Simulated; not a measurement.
# Moving the knobs of a GW run on LaVO4 (P2_1/c)

A base run on LaVO4 (P2_1/c), then changed inputs.

Main program and level: unnamed code; G0W0 on r2SCAN, plane waves, PAW.

In doubt: masses and optical values from hybrid runs of this build are listed as unsure (step 3), which bears on the screening that GW takes from such a start.

### Step 1. Set-up

Symmetry: P2_1/c, No. 14, monoclinic system. The conventional cell has a = 6.725 Å, b = 7.283 Å, c = 8.399 Å, α = 90.00°, β = 125.80°, γ = 90.00°. Nearest to La lie 9 O at 2.49 to 2.89 Å. Nearest to V lie 4 O at 1.70 to 1.72 Å. Nearest to O lie 1 V at 1.72 Å and 2 La at 2.49 to 2.53 Å. Nearest to O lie 1 V at 1.70 Å and 2 La at 2.50 to 2.53 Å. Nearest to O lie 1 V at 1.70 Å and 2 La at 2.52 to 2.68 Å. O has 1 V at 1.72 Å and 3 La at 2.56 to 2.89 Å nearest. Farther neighbours and most contacts between anions are not listed.

The cell and positions come from the Crystallography Open Database and are kept as given unless a step says otherwise. Spin-orbit coupling is left out unless a step names it. The default PAW set here is soft_2. Its files were made with PBE.

### Step 2. The base run: 2×2×2 mesh, 995 empty bands, screening to 120 eV

G0W0 replaces the xc potential by the self-energy, built once from these orbitals. Only a window of levels is corrected, while the sums run over the empty bands that the input names.

input.yaml

```yaml
crystal:
  lattice:
    - [6.725, 0.0, 0.0]
    - [0.0, 7.2827, 0.0]
    - [-4.9123006198, 0.0, 6.8121466218]
  atoms:
    - { symbol: La, position: [0.827399, 0.157198, 0.723776] }
    - { symbol: La, position: [0.172601, 0.657198, 0.776224] }
    - { symbol: La, position: [0.172601, 0.842802, 0.276224] }
    - { symbol: La, position: [0.827399, 0.342802, 0.223776] }
    - { symbol: V, position: [0.31429, 0.16481, 0.69917] }
    - { symbol: V, position: [0.68571, 0.66481, 0.80083] }
    - { symbol: V, position: [0.68571, 0.83519, 0.30083] }
    - { symbol: V, position: [0.31429, 0.33519, 0.19917] }
    - { symbol: O, position: [0.8171, 0.4979, 0.7446] }
    - { symbol: O, position: [0.1829, 0.9979, 0.7554] }
    - { symbol: O, position: [0.1829, 0.5021, 0.2554] }
    - { symbol: O, position: [0.8171, 0.0021, 0.2446] }
    - { symbol: O, position: [0.6098, 0.2795, 0.3821] }
    - { symbol: O, position: [0.3902, 0.7795, 0.1179] }
    - { symbol: O, position: [0.3902, 0.7205, 0.6179] }
    - { symbol: O, position: [0.6098, 0.2205, 0.8821] }
    - { symbol: O, position: [0.6587, 0.895, 0.4829] }
    - { symbol: O, position: [0.3413, 0.395, 0.0171] }
    - { symbol: O, position: [0.3413, 0.105, 0.5171] }
    - { symbol: O, position: [0.6587, 0.605, 0.9829] }
    - { symbol: O, position: [0.8898, 0.8436, 0.8857] }
    - { symbol: O, position: [0.1102, 0.3436, 0.6143] }
    - { symbol: O, position: [0.1102, 0.1564, 0.1143] }
    - { symbol: O, position: [0.8898, 0.6564, 0.3857] }
kpoints:
  mp_grid: { grid: [2, 2, 2] }
hamiltonian:
  xc: r2scan
scf:
  occupations: { method: fixed }
gw:
  n_empty_bands: 995
  ecut_chi: 120.0
  qp_bands: [v4, c4]
  qp_kpoints: band_edges
  screening: { model: contour_deformation }
```

Run with:

```bash
$ dft run input.yaml --threads 24 --pin off --max-ram 82944MiB --backend cuda --events-out ev --progress --plain --runs-dir out --devices 1 --max-vram 78GiB
```

Numbers of over 12 decimals in the logs are rounded to 6 here.

Output:

```text
GPUs: using 1 of 1 available (devices: 1).
Engine: dft, aarch64-unknown-linux-gnu
Pseudopotentials: kind: paw
Pseudopotential: La, paw, valence charge 11, recommended cutoff 500 eV (meta_gga), La.paw
Pseudopotential: V, paw, valence charge 13, recommended cutoff 500 eV (meta_gga), V.paw
Pseudopotential: O, paw, valence charge 6, recommended cutoff 500 eV (meta_gga), O.paw
Functional definition: r2SCAN
  parameter k0 = 0.174
  parameter k1 = 0.065
  parameter a1 = 4.9479
  exchange = r2scan_x(k0 = k0, k1 = k1, a1 = a1)
  correlation = r2scan_c
[...]
Crystal: 24 atoms, lattice volume = 333.633 Å³
Basis set: ecut = 500 eV, 8465 PW (Γ), exchange–correlation on 200×216×256 points (64 copies of the dense FFT grid, shifted against one another)
Bands: 120, of which v1, the nominal top of the filled ones, is band 96 counted from 1 (95 counted from 0)
Symmetry: 4 space group operations
Space group: P21/c (ITA 14), of the structure as read, at distance tolerance 6.9e-5 Å
k-points: 8
Non-local potential: La, projectors of the file, l = 0: 3, l = 1: 2, l = 2: 2, l = 3: 3
Non-local potential: V, projectors of the file, l = 0: 3, l = 1: 2, l = 2: 3, l = 3: 1
Non-local potential: O, projectors of the file, l = 0: 2, l = 1: 2, l = 2: 1
PAW form: soft (Blöchl's): semilocal exchange-correlation on the pseudo side does not see the compensation charge
PAW frozen core: La, regenerated for the run's functional (the file was generated under x = pbe(κ = 0.804, μ = 0.219515), c = pbe(β = 0.066725))
PAW frozen core: V, regenerated for the run's functional (the file was generated under x = pbe(κ = 0.804, μ = 0.219515), c = pbe(β = 0.066725))
PAW frozen core: O, regenerated for the run's functional (the file was generated under x = pbe(κ = 0.804, μ = 0.219515), c = pbe(β = 0.066725))
PAW one-centre angular grid: La, 974 points (default); XC on 160 Gauss nodes
PAW one-centre angular grid: V, 590 points (default); XC on 160 Gauss nodes
PAW one-centre angular grid: O, 302 points (default); XC on 160 Gauss nodes
Initial density: superposition of atomic densities (neutral atoms: chi_scale 0, normalization atom), corrected by the library's trained network
Initial wavefunctions: pseudopotential atomic-orbital guess
[...]
Functional: x = r2scan, c = r2scan; τ floored in thin density (d = 2e-4 eV/Å³)
SCF iter   1: F=—  HF=-45861.124810 eV  |F-HF|=—  |Δ(HF+E_count)|=         —  Δρ=2.32e-2  dr2=2.15e0  dr2_τ=1.44e0  ethr=1.77e-3  ⟨swp⟩=4.0  Hψ=2943  notcnv=0  defer=143
preconditioner: auto → Resta (q_TF=auto, 2.488 Å⁻¹)  ε∞=5.0  [insulator: Δε(μ)=4.343 eV  Ē_g=12.456 eV  n_scr=82 (ndim 8)  ℏωp=25.1 eV  f_vac=0.045  ε∞_Penn≈5.0]
SCF iter   2: F=—  HF=-45861.555484 eV  |F-HF|=—  |Δ(HF+E_count)|=   4.31e-1  Δρ=2.24e-2  dr2=1.77e0  dr2_τ=1.82e-1  ethr=1.12e-3  ⟨swp⟩=3.0  Hψ=1934  notcnv=0  defer=163
SCF iter   3: F=—  HF=-45861.340883 eV  |F-HF|=—  |Δ(HF+E_count)|=   2.15e-1  Δρ=4.49e-3  dr2=6.25e-2  dr2_τ=3.01e-3  ethr=9.23e-4  ⟨swp⟩=2.6  Hψ=1286  notcnv=0  defer=134
SCF iter   4: F=—  HF=-45861.330315 eV  |F-HF|=—  |Δ(HF+E_count)|=   1.06e-2  Δρ=2.10e-3  dr2=1.58e-2  dr2_τ=1.02e-3  ethr=3.25e-5  ⟨swp⟩=3.0  Hψ=1533  notcnv=0  defer=176
SCF iter   5: F=—  HF=-45861.328781 eV  |F-HF|=—  |Δ(HF+E_count)|=   1.53e-3  Δρ=6.29e-4  dr2=1.26e-3  dr2_τ=1.43e-4  ethr=8.20e-6  ⟨swp⟩=2.4  Hψ=1237  notcnv=0  defer=176
SCF iter   6: F=—  HF=-45861.328742 eV  |F-HF|=—  |Δ(HF+E_count)|=   3.95e-5  Δρ=3.01e-4  dr2=3.87e-4  dr2_τ=1.53e-5  ethr=6.58e-7  ⟨swp⟩=2.0  Hψ=1232  notcnv=0  defer=176
[...]
SCF iter   9: F=—  HF=-45861.328708 eV  |F-HF|=—  |Δ(HF+E_count)|=   2.32e-7  Δρ=1.66e-5  dr2=1.02e-6  dr2_τ=1.10e-7  ethr=1.51e-9  ⟨swp⟩=2.0  Hψ=1421  notcnv=0  defer=128
SCF iter  10: F=—  HF=-45861.328708 eV  |F-HF|=—  |Δ(HF+E_count)|=   4.92e-8  Δρ=6.12e-6  dr2=1.72e-7  dr2_τ=6.94e-9  ethr=5.34e-10  ⟨swp⟩=2.0  Hψ=1191  notcnv=0  defer=128
SCF iter  11: F=-45861.328708 eV  HF=-45861.328708 eV  |F-HF|=2.27e-9  |Δ(HF+E_count)|=   1.31e-8  Δρ=1.36e-6  dr2=8.36e-9  dr2_τ=2.81e-10  ethr=5.21e-11  ⟨swp⟩=19.0  Hψ=4609  notcnv=0
SCF 1 converged in 11 iterations: F = -45861.328708 eV  dr2 = 8.36e-9
[...]
SCF converged after 11 iterations
[...]
0   100     11.0579   -16.6198    -6.1622   -24.5159  0.7388    12.8411    12.7918  root
     1    93      6.5009   -25.4984     4.3002   -20.9561  0.7462     6.2579     6.2588  root
     1    94      6.5009   -25.4984     4.3002   -20.9561  0.7462     6.2579     6.2588  root
     1    95      6.7356   -25.4390     4.3077   -20.8789  0.7455     6.4823     6.4832  root
     1    96      6.7356   -25.4390     4.3077   -20.8789  0.7455     6.4823     6.4832  root
     1    97     10.8732   -16.0436    -6.1486   -23.8052  0.7432    12.5264    12.4861  root
     1    98     10.8732   -16.0436    -6.1486   -23.8052  0.7432    12.5264    12.4861  root
     1    99     11.0450   -16.4377    -6.2141   -24.3568  0.7418    12.7964    12.7501  root
[...]
7    97     10.9948   -16.3181    -6.0541   -24.0528  0.7423    12.7200    12.6753  root
     7    98     10.9948   -16.3181    -6.0541   -24.0528  0.7423    12.7200    12.6753  root
     7    99     11.0534   -16.3378    -6.0260   -24.0360  0.7437    12.7690    12.7256  root
     7   100     11.0534   -16.3378    -6.0260   -24.0360  0.7437    12.7690    12.7256  root
```

The job ended after 22 s (1 × NVIDIA GB200 (shared by 2 runs) with 24 threads of Arm Neoverse V2, shared host; peak memory 5.2 GiB).

In the SCF lines HF is the Harris–Foulkes energy and dr2 the Hartree energy of the density residual, in eV; the loop may stop once dr2 is under the threshold and the program's other checks hold. Hψ counts applications of the Hamiltonian.

Numbers from this step:

- bands summed: 1091
- RPA ε∞ on this mesh (eigenvalues): 3.791, 3.822, 4.307
- plane waves in the screening matrix: 987
- q-points in the mesh: 8
- G0W0 gap on the mesh: 5.775 eV
- k of the valence top: -0.5, 0, 0
- k of the conduction bottom: -0.5, -0.5, 0
- starting gap on the mesh: 3.930 eV
- Z at the valence top: 0.7470
- Z at the conduction bottom: 0.7460
- least direct G0W0 gap on the computed points: 5.873 eV

The gap on the mesh goes from 3.93 eV to 5.78 eV, a correction of +1.84 eV. Between the two edge states, bare exchange in place of the xc potential would open the gap by 12.20 eV, and correlation takes back 10.36 eV.

### Step 3. Variant: starting point

This step: G0W0 on Hartree-Fock, plane waves, PAW.

Changes to input.yaml since step 2:

```diff
@@ -33,3 +33,3 @@
 hamiltonian:
-  xc: r2scan
+  xc: hf
 scf:
@@ -37,4 +37,4 @@
 gw:
-  n_empty_bands: 995
-  ecut_chi: 120.0
+  n_empty_bands: 757
+  ecut_chi: 100
   qp_bands: [v4, c4]
```

Output:

```text
GPUs: using 1 of 1 available (devices: 1).
[...]
davidson cushion auto → on  (no smearing: the cushion is to keep the highest requested band from converging to the state above it; pin scf.eigensolver.cushion to override)
[...]
Crystal: 24 atoms, lattice volume = 333.633 Å³
Basis set: ecut = 420 eV, 6513 PW (Γ)
Bands: 120, of which v1, the nominal top of the filled ones, is band 96 counted from 1 (95 counted from 0)
[... 1 set-up line as in the run before ...]
[...]
k-points: 8
[...]
SCF iter   1: F=—  HF=-45191.544453 eV  |F-HF|=—  |Δ(HF+E_count)|=         —  Δρ=1.58e-2  dr2=8.28e-1  ethr=1.77e-3  ⟨swp⟩=5.5  Hψ=4603  notcnv=0
[...]
SCF iter   2: F=—  HF=-45192.065908 eV  |F-HF|=—  |Δ(HF+E_count)|=   5.21e-1  Δρ=3.59e-2  dr2=5.27e0  ethr=4.31e-4  ⟨swp⟩=5.5  Hψ=3449  notcnv=0  recentre
[...]
SCF iter   4: F=—  HF=-45191.433737 eV  |F-HF|=—  |Δ(HF+E_count)|=   6.55e-3  Δρ=1.49e-3  dr2=2.65e-3  ethr=1.52e-6  ⟨swp⟩=5.6  Hψ=5303  notcnv=0  defer=42
eigensolver tolerance schedule: the retry pair's looser diagonalisation over-reported the residual by 0.10 of it (diagonalisation noise at 0.10 of the residual, at the tolerance the schedule requests for it); recorded, not acted on — ethr = c·dr2/N_el stays at c = 1.0e-1
SCF iter   5: F=—  HF=-45191.437396 eV  |F-HF|=—  |Δ(HF+E_count)|=   3.66e-3  Δρ=7.93e-4  dr2=2.00e-3  ethr=1.38e-6  ⟨swp⟩=6.0  Hψ=3196  notcnv=0
SCF iter   6: F=-45191.437177 eV  HF=-45191.437361 eV  |F-HF|=1.84e-4  |Δ(HF+E_count)|=   3.53e-5  Δρ=3.29e-4  dr2=3.17e-4  ethr=1.04e-6  ⟨swp⟩=3.0  Hψ=2222  notcnv=0
SCF 1 stopped early in 6 iterations: F = -45191.437177 eV  dr2 = 3.17e-4
[...]
hybrid outer 1: dexx = +1.069e1 eV, tail = 1.51e-1 eV
[...]
hybrid outer 2: dexx = +1.271e-2 eV, tail = 6.40e-4 eV, Δε = 7.40e-2 eV (about 6.86e-3 eV left of the loop's levels)
[...]
SCF 5 converged in 3 iterations: F = -45234.358029 eV  dr2 = 8.63e-8
[...]
0   100     16.8391   -13.9737    -4.1175   -13.9915  0.8721    12.7873    12.7395  root
     1    93      1.9908   -25.7604     3.0593   -25.7338  0.8762     4.9979     5.0235  root
     1    94      1.9908   -25.7604     3.0593   -25.7338  0.8762     4.9979     5.0235  root
     1    95      2.2796   -25.7363     3.0449   -25.7105  0.8760     5.2734     5.2987  root
     1    96      2.2796   -25.7363     3.0449   -25.7105  0.8760     5.2734     5.2987  root
     1    97     16.5754   -13.4781    -4.0234   -13.4972  0.8754    12.6154    12.5712  root
     1    98     16.5754   -13.4781    -4.0234   -13.4972  0.8754    12.6154    12.5712  root
     1    99     16.7914   -13.6384    -3.8847   -13.6578  0.8765    12.9665    12.9261  root
[...]
7    97     16.6999   -13.4926    -3.9358   -13.5109  0.8764    12.8240    12.7823  root
     7    98     16.6999   -13.4926    -3.9358   -13.5109  0.8764    12.8240    12.7823  root
     7    99     16.7882   -13.8965    -4.0164   -13.9143  0.8741    12.8339    12.7896  root
     7   100     16.7882   -13.8965    -4.0164   -13.9143  0.8741    12.8339    12.7896  root
```

Wall time 88 s (1 × NVIDIA GB200 (shared by 2 runs) with 24 threads); peak memory 3.5 GiB; 4.6 min of CPU time.

The G0W0 gap on the mesh is 7.021 eV.

Against the base:

```csv
setting,base,variant
start,r2SCAN,Hartree-Fock
empty bands,995,757
screening cutoff (eV),120.0,100
```

```csv
quantity,variant,base
starting gap on the mesh,13.994,3.930
G0W0 gap on the mesh,7.021,5.775
least direct G0W0 gap on the computed points,7.062,5.873
Z at the valence top,0.876,0.747
Z at the conduction bottom,0.878,0.746
```

### Step 4. What came out

```json
{
  "base": "5.78 eV, 22 s",
  "starting point": "7.02 eV, 88 s"
}
```

Starting point: the gap moves by +1.25 eV and the time by a factor of 4.1 (the plane-wave cutoff goes from 500 to 420 eV). The variant differs from the base in start, empty bands and screening cutoff together, so the change can't be laid to one of them. All runs here use a coarse mesh and modest cutoffs; they test settings and are not final values. The 2×2×2 mesh is coarse for this cell (its supercell is 13 Å along the shortest edge). The RPA ε∞ on it, from the r2SCAN start, is 3.79, 3.82 and 4.31; such meshes misread the long-range screening, most where the gap is narrow. Empty 4f levels lie among the conduction bands. Their place in the start is unsure; it enters the screening, and the edge itself where they lie low. The runs have no spin polarisation. For a closed low-spin shell that is the natural state; where a d or f shell is open it is a constraint, and the gap is then not the crystal's own. With d states at the gap, one-shot GW leans hard on its start. The many-body steps are scalar-relativistic: spin-orbit coupling is not in them.

[Paths, hosts, dates, memory and timing lines, banners, echoed tables and standing remarks are left out of the program output.]

[Logs are printed without paths, hosts, clocks, repeated set-up lines and the standing remarks that a program may print on its own settings, such as how far it seeks lower states.]

[Runs of the session that timed out or met a known fault of the program may be left out.]

[Cells called generated may have been cut or substituted from an entry of the Crystallography Open Database or the Materials Project.]

[Hosts, paths, dates, database ids (printed as entryN), source tags and the programs' standing remarks are cut or masked in the printed files.]
